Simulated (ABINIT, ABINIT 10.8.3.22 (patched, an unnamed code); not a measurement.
## Converging GW for NaCl (Fm-3m) in ABINIT

Wanted: a converged G0W0 gap of NaCl (Fm-3m), or an estimate of the limit.

Program: ABINIT 10.8.3.22 (patched build). Level of theory: PBE and many-body steps on it, plane waves. Results are calculated unless marked as measured.

The database entry behind the starting cell differs from later determinations by our own check (an axis about 0.4 % short against later determinations), so it need not match the best structure at ambient conditions.

### 1. Set-up

Symmetry: Fm-3m, No. 225, cubic system. Conventional cell: a = 5.620 Å, b = 5.620 Å, c = 5.620 Å, α = 90.00°, β = 90.00°, γ = 90.00°. Nearest to Na lie 6 Cl at 2.81 Å. Nearest to Cl lie 6 Na at 2.81 Å. Farther neighbours and most contacts between anions are not listed.

Structure file:

```cif
data_structure
_symmetry_space_group_name_H-M 'P 1'
_symmetry_Int_Tables_number 1
_cell_length_a 3.9739
_cell_length_b 3.9739
_cell_length_c 3.9739
_cell_angle_alpha 60.000
_cell_angle_beta 60.000
_cell_angle_gamma 60.000
_cell_volume 44.38
loop_
_atom_site_label
_atom_site_type_symbol
_atom_site_fract_x
_atom_site_fract_y
_atom_site_fract_z
_atom_site_occupancy
Na1 Na 0.00000 0.00000 0.00000 1
Cl2 Cl 0.50000 0.50000 0.50000 1
```

The cell and positions come from the Crystallography Open Database and are kept as given unless a step says otherwise.

### 2. Empty states on the mesh, 4×4×4 mesh, 88 bands

This step: ABINIT 10.8.3.22 (patched build); DFT, PBE, plane waves, norm-conserving pseudopotentials.

The sums over transitions need many empty states on a uniform mesh; this step solves for them.

run.abi

```
acell 3*1.0 Angstrom
rprim 
  0.000000000000 2.810000000000 2.810000000000
  2.810000000000 0.000000000000 2.810000000000
  2.810000000000 2.810000000000 0.000000000000
ntypat 2
znucl 11 17
natom 2
typat 1 2
xred 
  0.000000000000 0.000000000000 0.000000000000
  0.500000000000 0.500000000000 0.500000000000
pp_dirpath "pseudos"
pseudos "Na.upf, Cl.upf"
ecut 38
ngkpt 4 4 4
nshiftk 1
shiftk 0 0 0
kptopt 1
chksymbreak 0
iscf -2
irdden 1
istwfk *1
nband 88
nbdbuf 8
tolwfr 1e-09
nstep 60
prtvol 0
indata_prefix "in"
outdata_prefix "out"
tmpdata_prefix "tmp"
```

Launch:

```console
$ abinit run.abi > log
```

Numbers of over 12 decimals in the logs are rounded to 6 here.

Log:

```text
.Version 10.8.3.22 of ABINIT. v10.8.2 released Aug 2026.

 Symmetries : space group Fm -3 m (#225); Bravais cF (face-center cubic)
[... echo of the input left out ...]
== DATASET  1 ==================================================================
-   mpi_nproc: 1, omp_nthreads: -1 (-1 if OMP is not activated)

--- !DatasetInfo
iteration_state: {dtset: 1, }
dimensions: {natom: 2, nkpt: 8, mband: 88, nsppol: 1, nspinor: 1, nspden: 1, mpw: 3383, }
cutoff_energies: {ecut:  38.0, pawecutdg:  -1.0, }
[...]
2.80427    2.88683    2.90839    2.90839    2.90839    2.91871    2.91871    2.91871
   3.02479    3.02479    3.02479    3.04581    3.10904    3.10905    3.18257    3.18592
 prteigrs : prtvol=0 or 1, do not print more k-points.

== END DATASET(S) ==============================================================
================================================================================

 -outvars: echo values of variables after computation  --------
            nband          88
             nkpt           8
          spgroup         225
 [... the other variables as echoed above ...]

 Calculation completed.
```

Run time: 52 s. Hardware: 1 MPI rank of Arm Neoverse V1, shared host; peak memory 0.1 GiB.

This step gave:

| Quantity | Value |
| --- | --- |
| gap | 5.150 eV |
| k of the valence top | 0, 0, 0 |
| k of the conduction bottom | 0, 0, 0 |
| least direct gap | 5.150 eV |
| k points computed | 8 |
| lowest point of the top converged band, above the valence top | 76.1511 eV |

On this mesh the gap is 5.150 eV.

The density comes from a self-consistent run that is not shown.

### 3. Screening, 4×4×4 mesh, 17 bands, screening to 62.6 eV

The RPA dielectric matrix is built and inverted for each q.

This step: RPA screening on PBE, plane waves, norm-conserving pseudopotentials.

run.abi, as its differences from that of step 2:

```diff
@@ -20,10 +20,11 @@
 chksymbreak 0
-iscf -2
-irdden 1
 istwfk *1
-nband 88
-nbdbuf 8
-tolwfr 1e-09
-nstep 60
-prtvol 0
+occopt 1
+irdwfk 1
+optdriver 3
+nband 17
+ecuteps 2.3
+inclvkb 2
+awtr 1
+symchi 1
 indata_prefix "in"
```

Launch:

```console
$ abinit run.abi > log
```

Log:

```text
.Version 10.8.3.22 of ABINIT. v10.8.2 released Aug 2026.

 Symmetries : space group Fm -3 m (#225); Bravais cF (face-center cubic)
[... echo of the input left out ...]
== DATASET  1 ==================================================================
-   mpi_nproc: 1, omp_nthreads: -1 (-1 if OMP is not activated)

--- !DatasetInfo
iteration_state: {dtset: 1, }
dimensions: {natom: 2, nkpt: 8, mband: 17, nsppol: 1, nspinor: 1, nspden: 1, mpw: 3383, }
cutoff_energies: {ecut:  38.0, pawecutdg:  -1.0, }
electrons: {nelect:   1.60000000E+01, charge:   0.00000000E+00, occopt:   1.00000000E+00, tsmear:   1.00000000E-02, }

 SCREENING: Calculation of the susceptibility and dielectric matrices

 Based on a program developped by R.W. Godby, V. Olevano, G. Onida, and L. Reining.
 Incorporated in ABINIT by V. Olevano, G.-M. Rignanese, and M. Torrent.
.Using double precision arithmetic ; gwpc =  8

[... cell and pseudopotentials left out ...]
--------------------------------------------------------------------------------

 ==== K-mesh for the wavefunctions ====
 Number of points in the irreducible wedge :     8
[... list of points left out ...]
 Together with 48 symmetry operations and time-reversal symmetry
 yields    64 points in the full Brillouin Zone.

 ==== Q-mesh for the screening function ====
 Number of points in the irreducible wedge :     8
[... list of points left out ...]
 Together with 48 symmetry operations and time-reversal symmetry
 yields    64 points in the full Brillouin Zone.

 setmesh: FFT mesh size selected  =    25x   25x   25
          total number of points  =        15625

 vcoul_init : cutoff-mode = AUXILIARY_FUNCTION
 q-points for optical limit:   1
     1)      0.000010    0.000020    0.000030

- screening: taking advantage of time-reversal symmetry
- Maximum band index for partially occupied states nbvw = 8
- Remaining bands to be divided among processors   nbcw = 9
- Number of bands treated by each node ~9

 Number of electrons calculated from density =   16.0000; Expected =   16.0000
 average of density, n =  0.053429
 r_s =    1.6471
 omega_plasma =   22.2968 [eV]

 calculating chi0 at frequencies [eV] :
  1    0.000000E+00    0.000000E+00
  2    0.000000E+00    2.229681E+01

--------------------------------------------------------------------------------
  q-point number  1        q = ( 0.000000, 0.000000, 0.000000) [r.l.u.]
--------------------------------------------------------------------------------
[... chi0 elements left out ...]
 For q-point:  0.000010 0.000020 0.000030
  dielectric constant =   2.3219
  dielectric constant without local fields =   2.7219

  Average fulfillment of the sum rule on Im[epsilon] for q-point    1 :     14.02  [%]
[... wings left out ...]
  q-point number  2        q = ( 0.250000, 0.000000, 0.000000) [r.l.u.]
--------------------------------------------------------------------------------
[... chi0 elements left out ...]
  Average fulfillment of the sum rule on Im[epsilon] for q-point    2 :     33.85  [%]

 [... 6 further q-points ...]
```

Elapsed: 4.8 s, on 1 MPI rank; peak memory 0.18 GiB.

Numbers from this step:

```yaml
eps_infinity_with_local_fields_on_this_mesh_along_the_program_s_q_direction: 2.322
the_same_without_local_fields: 2.722
plasma_frequency: 22.30 eV
plane_waves_in_the_screening_matrix: 59
```

Local fields lower ε∞ by 15 %. On a Γ-centred mesh this coarse the value itself is usually too large, while a short band sum pulls it down.

### 4. 17 bands, 62.6 eV

The self-energy is evaluated for the states that the input lists, and the levels follow from it, in one-shot runs by the linearised quasiparticle equation.

This step: G0W0 on PBE, plane waves, norm-conserving pseudopotentials.

run.abi, as its differences from that of step 3:

```diff
@@ -23,8 +23,15 @@
 irdwfk 1
-optdriver 3
+optdriver 4
 nband 17
+gwcalctyp 0
+ecutsigx 38
+symsigma 1
+nkptgw 1
+kptgw 
+  0.0000000000 0.0000000000 0.0000000000
+bdgw 
+  6 12
 ecuteps 2.3
-inclvkb 2
-awtr 1
-symchi 1
+irdscr 1
+ppmodel 1
 indata_prefix "in"
```

Launch:

```console
$ abinit run.abi > log
```

Log:

```text
.Version 10.8.3.22 of ABINIT. v10.8.2 released Aug 2026.

 Symmetries : space group Fm -3 m (#225); Bravais cF (face-center cubic)
[... echo of the input left out ...]
== DATASET  1 ==================================================================
-   mpi_nproc: 1, omp_nthreads: -1 (-1 if OMP is not activated)

--- !DatasetInfo
iteration_state: {dtset: 1, }
dimensions: {natom: 2, nkpt: 8, mband: 17, nsppol: 1, nspinor: 1, nspden: 1, mpw: 3383, }
cutoff_energies: {ecut:  38.0, pawecutdg:  -1.0, }
electrons: {nelect:   1.60000000E+01, charge:   0.00000000E+00, occopt:   1.00000000E+00, tsmear:   1.00000000E-02, }

 SIGMA: Calculation of the GW corrections

 Based on a program developped by R.W. Godby, V. Olevano, G. Onida, and L. Reining.
 Incorporated in ABINIT by V. Olevano, G.-M. Rignanese, and M. Torrent.
.Using double precision arithmetic ; gwpc =  8

[... cell and pseudopotentials left out ...]
--------------------------------------------------------------------------------

 ==== K-mesh for the wavefunctions ====
 Number of points in the irreducible wedge :     8
[... list of points left out ...]
 Together with 48 symmetry operations and time-reversal symmetry
 yields    64 points in the full Brillouin Zone.

 ==== Q-mesh for screening function ====
 Number of points in the irreducible wedge :     8
[... list of points left out ...]
 Together with 48 symmetry operations and time-reversal symmetry
 yields    64 points in the full Brillouin Zone.

 vcoul_init : cutoff-mode = AUXILIARY_FUNCTION
 q-points for optical limit:   1
     1)      0.000010    0.000020    0.000030
 setmesh: FFT mesh size selected  =    45x   45x   45
          total number of points  =        91125

 Number of electrons calculated from density =   16.0000; Expected =   16.0000
 average of density, n =  0.053429
 r_s =    1.6471
 omega_plasma =   22.2968 [eV]

 === KS Band Gaps ===
  >>>> For spin  1
   Minimum direct gap =   5.1497 [eV], located at k-point      :   0.0000  0.0000  0.0000
   Fundamental gap    =   5.1497 [eV], Top of valence bands at :   0.0000  0.0000  0.0000
                                       Bottom of conduction at :   0.0000  0.0000  0.0000
 SIGMA fundamental parameters:
 PLASMON POLE MODEL  1
 number of plane-waves for SigmaX                 3383
 number of plane-waves for SigmaC and W             59
 number of plane-waves for wavefunctions          3383
 number of bands                                    17
 number of independent spin polarizations            1
 number of spinorial components                      1
 number of k-points in IBZ                           8
 number of q-points in IBZ                           8
 number of symmetry operations                      48
 number of k-points in BZ                           64
 number of q-points in BZ                           64
 number of frequencies for dSigma/dE                 9
 frequency step for dSigma/dE [eV]                0.25
 number of omega for Sigma on real axis              0
 max omega for Sigma on real axis  [eV]           0.00
 zcut for avoiding poles [eV]                     0.10

 EPSILON^-1 parameters (SCR file):
 dimension of the eps^-1 matrix on file             59
 dimension of the eps^-1 matrix used                59
 number of plane-waves for wavefunctions          3383
 number of bands                                    17
 number of q-points in IBZ                           8
 number of frequencies                               2
 number of real frequencies                          1
 number of imag frequencies                          1

 matrix elements of self-energy operator (all in [eV])

 Perturbative Calculation

--- !SelfEnergy_ee
iteration_state: {dtset: 1, }
kpoint     : [   0.000,    0.000,    0.000, ]
spin       : 1
KS_gap     :    5.150
QP_gap     :    7.932
Delta_QP_KS:    2.782
data: !SigmaeeData |
     Band     E0 <VxcDFT>   SigX SigC(E0)      Z dSigC/dE  Sig(E)    E-E0       E
        6  -0.539 -14.493 -18.927   2.884   0.822  -0.217 -15.766  -1.273  -1.812
        7  -0.539 -14.493 -18.927   2.884   0.822  -0.217 -15.766  -1.273  -1.812
        8  -0.539 -14.493 -18.927   2.884   0.822  -0.217 -15.766  -1.273  -1.812
        9   4.611  -8.178  -4.163  -2.289   0.875  -0.143  -6.668   1.509   6.121
       10  10.523  -8.376  -3.599  -2.041   0.874  -0.144  -5.986   2.391  12.914
       11  10.523  -8.376  -3.599  -2.041   0.874  -0.144  -5.986   2.391  12.914
       12  10.523  -8.376  -3.599  -2.041   0.874  -0.144  -5.986   2.391  12.914

== END DATASET(S) ==============================================================
================================================================================

 -outvars: echo values of variables after computation  --------
           etotal      0.0000000000E+00
            nband          17
             nkpt           8
          spgroup         225
 [... the other variables as echoed above ...]

 Calculation completed.
```

Wall time 3 s (1 MPI rank); peak memory 0.22 GiB.

Numbers from this step:

```yaml
g0w0_gap_on_the_points_computed: 7.933 eV
starting_gap_on_the_mesh: 5.150 eV
k_of_the_valence_top: 0, 0, 0
k_of_the_conduction_bottom: 0, 0, 0
z_at_the_valence_top: 0.822
z_at_the_conduction_bottom: 0.875
least_direct_g0w0_gap_on_the_computed_points: 7.933 eV
```

The gap on the mesh goes from 5.15 eV to 7.93 eV, a correction of +2.78 eV.

### 5. Screening, 4×4×4 mesh, 37 bands, screening to 114.3 eV

This step: RPA screening on PBE, plane waves, norm-conserving pseudopotentials.

run.abi, as its differences from that of step 4:

```diff
@@ -23,15 +23,8 @@
 irdwfk 1
-optdriver 4
-nband 17
-gwcalctyp 0
-ecutsigx 38
-symsigma 1
-nkptgw 1
-kptgw 
-  0.0000000000 0.0000000000 0.0000000000
-bdgw 
-  6 12
-ecuteps 2.3
-irdscr 1
-ppmodel 1
+optdriver 3
+nband 37
+ecuteps 4.2
+inclvkb 2
+awtr 1
+symchi 1
 indata_prefix "in"
```

Launch:

```console
$ abinit run.abi > log
```

Log:

```text
.Version 10.8.3.22 of ABINIT. v10.8.2 released Aug 2026.

 Symmetries : space group Fm -3 m (#225); Bravais cF (face-center cubic)
[... echo of the input left out ...]
== DATASET  1 ==================================================================
-   mpi_nproc: 1, omp_nthreads: -1 (-1 if OMP is not activated)

--- !DatasetInfo
iteration_state: {dtset: 1, }
dimensions: {natom: 2, nkpt: 8, mband: 37, nsppol: 1, nspinor: 1, nspden: 1, mpw: 3383, }
cutoff_energies: {ecut:  38.0, pawecutdg:  -1.0, }
electrons: {nelect:   1.60000000E+01, charge:   0.00000000E+00, occopt:   1.00000000E+00, tsmear:   1.00000000E-02, }

 SCREENING: Calculation of the susceptibility and dielectric matrices

 Based on a program developped by R.W. Godby, V. Olevano, G. Onida, and L. Reining.
 Incorporated in ABINIT by V. Olevano, G.-M. Rignanese, and M. Torrent.
.Using double precision arithmetic ; gwpc =  8

[... cell and pseudopotentials left out ...]
--------------------------------------------------------------------------------

 ==== K-mesh for the wavefunctions ====
 Number of points in the irreducible wedge :     8
[... list of points left out ...]
 Together with 48 symmetry operations and time-reversal symmetry
 yields    64 points in the full Brillouin Zone.

 ==== Q-mesh for the screening function ====
 Number of points in the irreducible wedge :     8
[... list of points left out ...]
 Together with 48 symmetry operations and time-reversal symmetry
 yields    64 points in the full Brillouin Zone.

 setmesh: FFT mesh size selected  =    27x   27x   27
          total number of points  =        19683

 vcoul_init : cutoff-mode = AUXILIARY_FUNCTION
 q-points for optical limit:   1
     1)      0.000010    0.000020    0.000030

- screening: taking advantage of time-reversal symmetry
- Maximum band index for partially occupied states nbvw = 8
- Remaining bands to be divided among processors   nbcw = 29
- Number of bands treated by each node ~29

 Number of electrons calculated from density =   16.0000; Expected =   16.0000
 average of density, n =  0.053429
 r_s =    1.6471
 omega_plasma =   22.2968 [eV]

 calculating chi0 at frequencies [eV] :
  1    0.000000E+00    0.000000E+00
  2    0.000000E+00    2.229681E+01

--------------------------------------------------------------------------------
  q-point number  1        q = ( 0.000000, 0.000000, 0.000000) [r.l.u.]
--------------------------------------------------------------------------------
[... chi0 elements left out ...]
 For q-point:  0.000010 0.000020 0.000030
  dielectric constant =   2.3604
  dielectric constant without local fields =   2.7744

  Average fulfillment of the sum rule on Im[epsilon] for q-point    1 :     35.73  [%]
[... wings left out ...]
  q-point number  2        q = ( 0.250000, 0.000000, 0.000000) [r.l.u.]
--------------------------------------------------------------------------------
[... chi0 elements left out ...]
  Average fulfillment of the sum rule on Im[epsilon] for q-point    2 :     49.23  [%]

 [... 6 further q-points ...]
```

Wall time 14 s (1 MPI rank); peak memory 0.19 GiB.

Numbers from this step:

```
ε∞ with local fields, on this mesh, along the program's q direction : 2.360
the same without local fields                                       : 2.774
plasma frequency                                                    : 22.30 eV
plane waves in the screening matrix                                 : 113
```

(Part 1 of 2 ends here.)

[Paths, hosts, dates, memory and timing lines, banners, echoed tables and standing remarks are left out of the program output.]

[Logs are printed without paths, hosts, clocks, repeated set-up lines and the standing remarks that a program may print on its own settings, such as how far it seeks lower states.]

[Runs of the session that timed out or met a known fault of the program may be left out.]

[Hosts, paths, dates, database ids (printed as entryN), source tags and the programs' standing remarks are cut or masked in the printed files.]

[G0W0 gaps are taken among the corrected bands and points alone; a level outside them can change the order at an edge.]

[Where the unnamed code stands beside ABINIT at settings called matched, ABINIT's density can come from a denser mesh and the files from another edition; pairs whose starting gaps differed by over 0.03 eV were left out, so agreement reads better than it is.]
